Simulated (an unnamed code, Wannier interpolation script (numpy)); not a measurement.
# Strain and the Hall conductivities of BeCo

Aim: follow the Hall conductivities of BeCo as the cell is strained.

Method: PBE, plane waves, spinors with spin–orbit coupling; Wannier interpolation on the unnamed code's states.

### Step 1. Set-up

It takes space group Pm-3m (No. 221, cubic). Conventional cell: a = 2.606 Å, b = 2.606 Å, c = 2.606 Å, α = 90.00°, β = 90.00°, γ = 90.00°. Nearest to Be lie 8 Co at 2.26 Å. Nearest to Co lie 8 Be at 2.26 Å. Farther neighbours are not listed.

The cell is taken from the Crystallography Open Database. 

### Step 2. The state with spin–orbit coupling, the unnamed code

Without spin–orbit coupling the anomalous Hall conductivity of a collinear magnet vanishes, so the run uses two-component states. It also sets the energy scale for the windows of the Wannier step. With the coupling on, the direction of the moments lowers the symmetry and decides which components may be finite. A path through the zone is solved too, as a test for the model.

Starting order: parallel moments, majority spin along (0.00, 0.00, 1.00).

Contents of input.yaml:

```yaml
crystal:
  lattice:
    - [2.606, 0.0, 0.0]
    - [0.0, 2.606, 0.0]
    - [0.0, 0.0, 2.606]
  atoms:
    - { symbol: Be, position: [0.0, 0.0, 0.0] }
    - { symbol: Co, position: [0.5, 0.5, 0.5], spin: 2.0, spin_axis: [0.0, 0.0, 1.0] }
kpoints:
  mp_grid: { grid: [8, 8, 8] }
  band_path:
    path:
      - [0.0, 0.0, 0.0]
      - [0.0, 0.5, 0.0]
      - [0.5, 0.5, 0.0]
      - [0.0, 0.0, 0.0]
      - [0.5, 0.5, 0.5]
      - [0.0, 0.5, 0.0]
    npoints: 15
scf:
  occupations: { method: fermi_dirac, width: 0.05 }
  n_extra_bands: 17
  max_iter: 120
hamiltonian:
  xc: pbe
  pseudopotentials: { kind: nc_fr }
magnetization:
  noncollinear: true
  spin_orbit: true
basis:
  ecutwfc: 1040.0
output:
  write_bands: true
  eigenvalues: true
checkpoint:
  write: ck
```

Started as:

```bash
$ dft run input.yaml --threads 2 --pin off --max-ram 5120MiB --backend cpu --events-out ev --progress --plain --runs-dir out
```

Numbers of over 12 decimals in the logs are rounded to 6 here.

Log:

```text
Warning: basis.ecutwfc = 1040 eV is below the records' recommended 1306.14654 eV, and the density's cutoff is lower with it unless basis.ecutrho_ratio is high enough to keep the records' density cutoff: compare with a run at a higher cutoff
scf.n_extra_bands = 17 over 21 filled bands (N_el = 21.0): the run solves 38 bands
Engine: dft, aarch64-unknown-linux-gnu
Pseudopotentials: kind: nc_fr
[...]
k-point 0: bands = [... 17 lower, 14.7594, 14.7981, 15.2495, 15.2950, 15.3342, 22.5806, 22.5941, 22.6574, ... 13 higher]
  k-point 1: bands = [... 17 lower, 14.5962, 14.7705, 15.0302, 15.1160, 15.3082, 21.1166, 21.1276, 23.1247, ... 13 higher]
  k-point 2: bands = [... 17 lower, 14.1611, 14.5664, 14.6243, 14.8295, 15.3433, 18.5757, 18.7137, 24.4966, ... 13 higher]
  k-point 74: bands = [... 17 lower, 15.4528, 15.9654, 15.9658, 21.5082, 21.5175, 21.7247, 21.7343, 21.7433, ... 13 higher]
[key lines of the parts left out:]
SCF converged after 18 iterations
Magnetization: |M| = 0.4258 μB,  M = (-0.0000, +0.0000, +0.4258) μB
Free energy (F): -4543.968525 eV
Fermi energy:    15.088081 eV
```

Elapsed: 50 s, on 2 threads of Arm Neoverse V1, shared host; peak memory 0.49 GiB.

This step gave:

```yaml
fermi_energy: 15.09 eV
magnetization: 0.4258 μB
```

The largest moment ends at 0.45 μB, far under the largest typed one.

The cutoff lies under the one recommended for these potentials, to save time; total energies need not be converged at it.

### Step 3. The Wannier set

Hall sums need up to millions of k-points, far too many to solve directly. Wannier functions carry the Hamiltonian from a coarse mesh to any point. States in the frozen window are kept exactly on the mesh, and the wide outer window gives the s and p orbitals states to project on.

Trial orbitals: Be 2s, Be 2p, Co 4s, Co 4p and Co 3d (26 spinor functions). The windows are counted from the Fermi energy of the run before: outer to 48.0 eV above it, frozen to 3.0 eV.

input.yaml, the sections that differ from step 2:

```yaml
kpoints:
  mp_grid: { grid: [8, 8, 8] }
checkpoint:
  read: ck
  post_process_only: true
output:
  wannier:
    kmesh: [5, 5, 5]
    projections:
      - { species: Be, l: s, shell: 2 }
      - { species: Be, l: p, shell: 2 }
      - { species: Co, l: s, shell: 4 }
      - { species: Co, l: p, shell: 4 }
      - { species: Co, l: d, shell: 3 }
    seedname: w
    disentanglement: { window: [5.32, 63.09], frozen_window: [5.32, 18.09] }
# crystal, scf, hamiltonian, magnetization, basis: as in step 2
```

Log:

```text
[...]
Be: the file doesn't list 2p, so it is added from the neutral free atom
Co: the file doesn't list 4p, so it is added from the neutral free atom
[...]
Crystal: 2 atoms, lattice volume = 17.698 Å³
Basis set: ecut = 1040 eV, 1357 PW (Γ)
Bands: 38, of which v1, the nominal top of the filled ones, is band 21 counted from 1 (20 counted from 0)
Symmetry: 8 space group operations + 8 with time reversal
[...]
--- Band table (eV; the first three rows and the last of 75) ---
  k-point 0: bands = [... 17 lower, 14.7594, 14.7981, 15.2495, 15.2950, 15.3342, 22.5806, 22.5941, 22.6574, ... 13 higher]
  k-point 1: bands = [... 17 lower, 14.5962, 14.7705, 15.0302, 15.1160, 15.3082, 21.1166, 21.1276, 23.1247, ... 13 higher]
  k-point 2: bands = [... 17 lower, 14.1611, 14.5664, 14.6243, 14.8295, 15.3433, 18.5757, 18.7137, 24.4966, ... 13 higher]
  k-point 74: bands = [... 17 lower, 15.4528, 15.9654, 15.9658, 21.5082, 21.5175, 21.7247, 21.7343, 21.7433, ... 13 higher]
[key lines of the parts left out:]
Magnetization: |M| = 0.4258 μB,  M = (-0.0000, +0.0000, +0.4258) μB
Free energy (F): -4543.968525 eV
Fermi energy:    15.088081 eV
```

Elapsed: 53 s, on 2 threads; peak memory 0.85 GiB.

The run warns that some states missed the solver's threshold; the test on the path below shows whether that reached the model.

The run wrote the overlaps, projections and energies for the next step.

### Step 4. Interpolation on dense meshes

Now the model is summed over the zone. Several meshes show the convergence; the finer ones use the symmetry of the state to skip equivalent points.

A script picks the subspace from the projections, lowers the spread by a short descent, and takes spin and orbital operators from the orthonormalised projections. Pairs of states closer than 0.02 eV are damped in the spin and orbital sums (the key broadening serves the optics alone). Meshes are rounded to multiples of the Wannier mesh, and the results are averaged over the point group, which imposes its zeros and equalities. The tops of the windows are set anew from the energies on the Wannier mesh. Vectors are given as (σ_yz, σ_zx, σ_xy). The axis is that of the majority spin, which the programs print as a positive magnetization (up less down electrons); the magnetic moment of electrons points against their spin, so papers that count along it give the other sign.

Contents of berry.in:

```
seed = w
model = projections
fermi_energy = 15.08808
temperature = 200
threads = 2
electrons = 11
moments = -0.000 0.000 0.003  0.000 -0.000 0.446
meshes = 20 20 20  45 45 45  70 70 70
reduce_mesh = true
outer_window = 5.32 62.62
frozen_window = 5.32 18.09
subspace_iterations = 15
spread_steps = 150
start = atomic
broadening = 0.2
plane = -0.5 -0.5 -0.0  1 0 0  0 1 0
plane_points = 61
node_window = 0.2
node_mesh = 14
tight_binding_limit = true
bands_file = bands.tsv
path = 0 0 0  0 0.5 0  0.5 0.5 0  0 0 0  0.5 0.5 0.5  0 0.5 0
check_window = 1.5
```

Started as:

```bash
$ python berry.py berry.in
```

Log:

```text
Wannier interpolation of Berry-phase quantities

 bands 62, functions 26, k-points 125 (5 5 5), neighbours 6
 states in the outer window: 44 to 51; frozen: 12 to 14
 subspace: Omega_I = 13.9488 A^2 after 15 iterations; least singular value of the projections 1.00e-01; spread descent 44 steps; share on the trial orbitals 0.9918
 total spread 22.7419 A^2
   n      centre (A)                     spread (A^2)
   1    0.0000    0.0000    0.0000     0.9682
   2    0.0000    0.0000    0.0000     0.9702
   3    0.0000    0.0000    0.0000     0.8171
   4    0.0000    0.0000    0.0000     0.8201
   5    0.0000    0.0000    0.0000     0.8171
   6    0.0000    0.0000    0.0000     0.8201
[...]
sums are averaged over 16 operations of the point group (8 with time reversal)
 Fermi level of the model for 11 electrons at 200 K: 15.0654 eV (-23 meV from the typed one)

 bands on the path within 1.5 eV of the Fermi level: miss against the run's own, r.m.s. 14.4 meV, largest 61 meV (969 levels)
 model ready after 10 s

 anomalous Hall conductivity at the Fermi level (S/cm)
   mesh            T = 0: yz          zx          xy    |  T: yz          zx          xy       seconds   points summed
   20   20   20          0.0         0.0       248.5  |         0.0         0.0       249.8       5.4      8000
   45   45   45          0.0         0.0       249.1  |         0.0         0.0       231.4       6.5      9375
   70   70   70          0.0         0.0       239.1  |         0.0         0.0       272.8      23.1     36000
 mesh 20 20 20: spin Hall z:xy x:yz y:zx     116.2     392.5     238.6; orbital    1063.9     830.3     815.6; Nernst   0.000   0.000  -0.389
 mesh 45 45 45: spin Hall z:xy x:yz y:zx     150.3     327.5     218.5; orbital     926.3     863.2     873.6; Nernst   0.000   0.000  -0.463
 mesh 70 70 70: spin Hall z:xy x:yz y:zx     131.1     278.1     162.1; orbital     943.5     908.9     924.0; Nernst   0.000   0.000  -0.343
 without the off-diagonal position elements, mesh 45 45 45, at T:         0.0         0.0       232.2
 largest part removed by the averaging on the shifted mesh 20 20 20 (noise of model and mesh): ahc 7, shc 133, ohc 299

 at the Fermi level, T = 200 K: states below 11.000, density of states 1.863 /eV a cell
 anomalous Nernst conductivity yz zx xy (A/(m K)):     0.000     0.000    -0.343
 plasma energies xx yy zz (eV):    6.708    6.708    6.728
 spin moment of the model (muB):    0.000    0.000    0.430
 orbital moment about the atoms (muB):   0.0000   0.0000   0.0390
 spin Hall conductivity ((hbar/e) S/cm); rows current, columns field
   x         0.0        0.0        0.0
             0.0        0.0      278.1
             0.0     -162.1        0.0
   y         0.0        0.0     -278.1
             0.0        0.0        0.0
           162.1        0.0        0.0
   z         0.0      131.1        0.0
          -131.1        0.0        0.0
             0.0        0.0        0.0
 orbital (atom-centred) Hall conductivity ((hbar/e) S/cm); rows current, columns field
   x         0.0        0.0        0.0
             0.0        0.0      908.9
             0.0     -924.0        0.0
   y         0.0        0.0     -908.9
             0.0        0.0        0.0
           924.0        0.0        0.0
   z         0.0      943.5        0.0
          -943.5        0.0        0.0
             0.0        0.0        0.0
[...]
curvature map on 61 x 61 points: largest |Omega| x y z (A^2)        0.0        0.0       11.3

 touching points of neighbouring bands within 0.2 eV: 14 found (6 s; the search isn't exhaustive)
    k (fractional)              lower band  E-EF (eV)  Chern number
   0.0276  -0.1326   0.0000       10      -0.024 line or unresolved
  -0.1326   0.0276   0.0000       10      -0.024 line or unresolved
  -0.0456  -0.0663   0.0000       10       0.133 line or unresolved
   0.0278   0.1527   0.0000       10      -0.091 line or unresolved
   0.1527   0.0278   0.0000       10      -0.091 line or unresolved
  -0.3524  -0.4045   0.5000        8       0.107 line or unresolved
  -0.4045  -0.3524   0.5000        8       0.107 line or unresolved
  -0.0313   0.1726   0.0000       10      -0.164 line or unresolved
   0.1726  -0.0313   0.0000       10      -0.164 line or unresolved
   0.3928  -0.3459  -0.5000        8       0.038 line or unresolved
  -0.3459   0.3928  -0.5000        8       0.038 line or unresolved
   0.1864  -0.1379   0.5000       11      -0.152 line or unresolved
  -0.1379   0.1864   0.5000       11      -0.152 line or unresolved
   0.1623   0.1599   0.5000       11      -0.145 line or unresolved

 done after 59 s
```

Wall time 59 s (2 threads); peak memory 0.38 GiB.

Counting electrons on the dense mesh moves the Fermi energy by -23 meV from the typed one; the mesh and smearing of the self-consistent run and the miss of the model all enter. All sums of the script use the moved value.

The model follows the run's bands within 1.5 eV of the Fermi energy to 14 meV r.m.s. and 61 meV at worst, inside the 50 and 400 meV that were set as limits.

On the meshes from coarse to fine the Hall conductivity along the spin axis at 200 K reads 250, 231 and 273 S/cm. The last step changes it by about 15 %, so the sum is not converged.

On the meshes from coarse to fine the spin Hall component z:xy at 200 K reads 116, 150 and 131 (hbar/e) S/cm. The last step changes it by about 15 %, so the sum is not converged.

T = 200 K, mesh [70, 70, 70]. Table of anomalous Hall conductivity, xy by shift of the Fermi energy, zero at the neutral filling:

| shift of the Fermi energy (eV) | anomalous Hall conductivity, xy (S/cm) |
| --- | --- |
| -1.50 | -445 |
| -1.35 | 59.6 |
| -1.20 | 639 |
| -1.05 | 72.5 |
| -0.95 | -779 |
| -0.80 | -993 |
| -0.65 | -1320 |
| -0.50 | -819 |
| -0.35 | -165 |
| -0.20 | -39.6 |
| -0.05 | 224 |
| 0.00 | 273 |
| 0.05 | 241 |
| 0.20 | 114 |
| 0.35 | -23.6 |
| 0.50 | -34.6 |
| 0.65 | 9.6 |
| 0.80 | -38 |
| 0.95 | 97.5 |
| 1.05 | 54.9 |
| 1.20 | 28.2 |
| 1.35 | 7.4 |
| 1.50 | -11.6 |

T = 200 K, mesh [70, 70, 70]. The spin Hall conductivity, z:xy by shift of the Fermi energy, zero at the neutral filling:

shift of the Fermi energy (eV), spin Hall conductivity, z:xy ((hbar/e) S/cm) and a bar from the least value:
```
    -1.50       -544 #######
    -1.40       -630 ####
    -1.35       -632 ####
    -1.25       -610 #####
    -1.20       -640 ####
    -1.10       -747 
    -1.00       -667 ###
    -0.95       -591 #####
    -0.85       -519 ########
    -0.75       -608 #####
    -0.70       -643 ####
    -0.60       -336 ##############
    -0.55       -178 ###################
    -0.45        -47 ########################
    -0.35        -15 #########################
    -0.30        -59 #######################
    -0.20        -90 ######################
    -0.10         85 ############################
    -0.05        124 #############################
     0.00        131 ##############################
     0.05        142 ##############################
     0.10        135 ##############################
     0.20        105 #############################
     0.30         83 ############################
     0.35         93 ############################
     0.45         92 ############################
     0.55         74 ############################
     0.60         83 ############################
     0.70         80 ############################
     0.75         90 ############################
     0.85        125 #############################
     0.95         97 ############################
     1.00         68 ############################
     1.10         84 ############################
     1.20         48 ###########################
     1.25         72 ############################
     1.35         41 ###########################
     1.40         46 ###########################
     1.50         58 ###########################
```

### Step 5. The state with spin–orbit coupling, the unnamed code

The cell is changed (volume strain -0.060, counted from the unstrained cell), and the chain is run anew.

Starting order: parallel moments, majority spin along (0.00, 0.00, 1.00).

The cell differs from the one that the last finished run ended in (a 2.606 → 2.553 Å, b 2.606 → 2.553 Å, c 2.606 → 2.553 Å).

input.yaml, the sections that differ from step 3:

```yaml
crystal:
  lattice:
    - [2.5528014, 0.0, 0.0]
    - [0.0, 2.5528014, 0.0]
    - [0.0, 0.0, 2.5528014]
  atoms:
    - { symbol: Be, position: [0.0, 0.0, 0.0] }
    - { symbol: Co, position: [0.5, 0.5, 0.5], spin: 2.0, spin_axis: [0.0, 0.0, 1.0] }
kpoints:
  mp_grid: { grid: [8, 8, 8] }
  band_path:
    path:
      - [0.0, 0.0, 0.0]
      - [0.0, 0.5, 0.0]
      - [0.5, 0.5, 0.0]
      - [0.0, 0.0, 0.0]
      - [0.5, 0.5, 0.5]
      - [0.0, 0.5, 0.0]
    npoints: 15
output:
  write_bands: true
  eigenvalues: true
checkpoint:
  write: ck
# scf, hamiltonian, magnetization, basis: as in step 3
```

Started as:

```bash
$ dft run input.yaml --threads 2 --pin off --max-ram 5120MiB --backend cpu --events-out ev --progress --plain --runs-dir out
```

Log:

```text
[...]
Crystal: 2 atoms, lattice volume = 16.636 Å³
Basis set: ecut = 1040 eV, 1309 PW (Γ)
Bands: 38, of which v1, the nominal top of the filled ones, is band 21 counted from 1 (20 counted from 0)
Symmetry: 8 space group operations + 8 with time reversal
[...]
k-points: 75 of 512 (time reversal used)
[...]
k-point 0: bands = [... 17 lower, 15.9349, 15.9738, 16.3927, 16.4392, 16.4786, 24.0398, 24.0511, 24.1237, ... 13 higher]
  k-point 1: bands = [... 17 lower, 15.7517, 15.9487, 16.1533, 16.2416, 16.4561, 22.5438, 22.5595, 24.6205, ... 13 higher]
  k-point 2: bands = [... 17 lower, 15.2688, 15.6432, 15.7065, 16.0101, 16.4965, 19.9571, 20.0884, 26.0704, ... 13 higher]
  k-point 74: bands = [... 17 lower, 16.6980, 17.1697, 17.1700, 22.9519, 22.9627, 23.1831, 23.1945, 23.2050, ... 13 higher]
[key lines of the parts left out:]
SCF converged after 16 iterations
Magnetization: |M| = 0.3997 μB,  M = (-0.0000, +0.0000, +0.3997) μB
Free energy (F): -4543.940099 eV
Fermi energy:    16.222256 eV
```

Run time: 43 s. Hardware: 2 threads; peak memory 0.47 GiB.

Numbers from this step:

```
Fermi energy  : 16.22 eV
magnetization : 0.3997 μB
```

The largest moment ends at 0.42 μB, far under the largest typed one.

### Step 6. Overlaps and projections

The Wannier step is made anew for this run.

Trial orbitals: Be 2s, Be 2p, Co 4s, Co 4p and Co 3d (26 spinor functions). The windows are counted from the Fermi energy of the run before: outer to 48.0 eV above it, frozen to 3.0 eV.

input.yaml, the sections that differ from step 5:

```yaml
kpoints:
  mp_grid: { grid: [8, 8, 8] }
checkpoint:
  read: ck
  post_process_only: true
output:
  wannier:
    kmesh: [5, 5, 5]
    projections:
      - { species: Be, l: s, shell: 2 }
      - { species: Be, l: p, shell: 2 }
      - { species: Co, l: s, shell: 4 }
      - { species: Co, l: p, shell: 4 }
      - { species: Co, l: d, shell: 3 }
    seedname: w
    disentanglement: { window: [6.14, 64.22], frozen_window: [6.14, 19.22] }
# crystal, scf, hamiltonian, magnetization, basis: as in step 5
```

Log:

```text
[...]
Be: the file doesn't list 2p, so it is added from the neutral free atom
Co: the file doesn't list 4p, so it is added from the neutral free atom
[...]
Crystal: 2 atoms, lattice volume = 16.636 Å³
Basis set: ecut = 1040 eV, 1309 PW (Γ)
Bands: 38, of which v1, the nominal top of the filled ones, is band 21 counted from 1 (20 counted from 0)
Symmetry: 8 space group operations + 8 with time reversal
[...]
--- Band table (eV; the first three rows and the last of 75) ---
  k-point 0: bands = [... 17 lower, 15.9349, 15.9738, 16.3927, 16.4392, 16.4786, 24.0398, 24.0511, 24.1237, ... 13 higher]
  k-point 1: bands = [... 17 lower, 15.7517, 15.9487, 16.1533, 16.2416, 16.4561, 22.5438, 22.5595, 24.6205, ... 13 higher]
  k-point 2: bands = [... 17 lower, 15.2688, 15.6432, 15.7065, 16.0101, 16.4965, 19.9571, 20.0884, 26.0704, ... 13 higher]
  k-point 74: bands = [... 17 lower, 16.6980, 17.1697, 17.1700, 22.9519, 22.9627, 23.1831, 23.1945, 23.2050, ... 13 higher]
[key lines of the parts left out:]
Magnetization: |M| = 0.3997 μB,  M = (-0.0000, -0.0000, +0.3997) μB
Free energy (F): -4543.940099 eV
Fermi energy:    16.222256 eV
```

Wall time 31 s (2 threads); peak memory 0.56 GiB; 60 s of CPU time.

The run warns that some states missed the solver's threshold; the test on the path below shows whether that reached the model.

The run wrote the overlaps, projections and energies for the next step.

(Part 1 of 2 ends here.)

[Logs and program files are shortened in this print: banners, set-up blocks, solver, clock and traceback lines can be left out without a mark of their own.]

[Logs are printed without paths, hosts, clocks, repeated set-up lines and the standing remarks that a program may print on its own settings, such as how far it seeks lower states.]

[Hosts, paths, dates, database ids (printed as entryN), source tags and the programs' standing remarks are cut or masked in the printed files.]

[Where a cell is said to come from a database of computed structures, the database is the Materials Project.]

[Lattice constants of own cells that a recipe calls measured were typed without a cited source.]
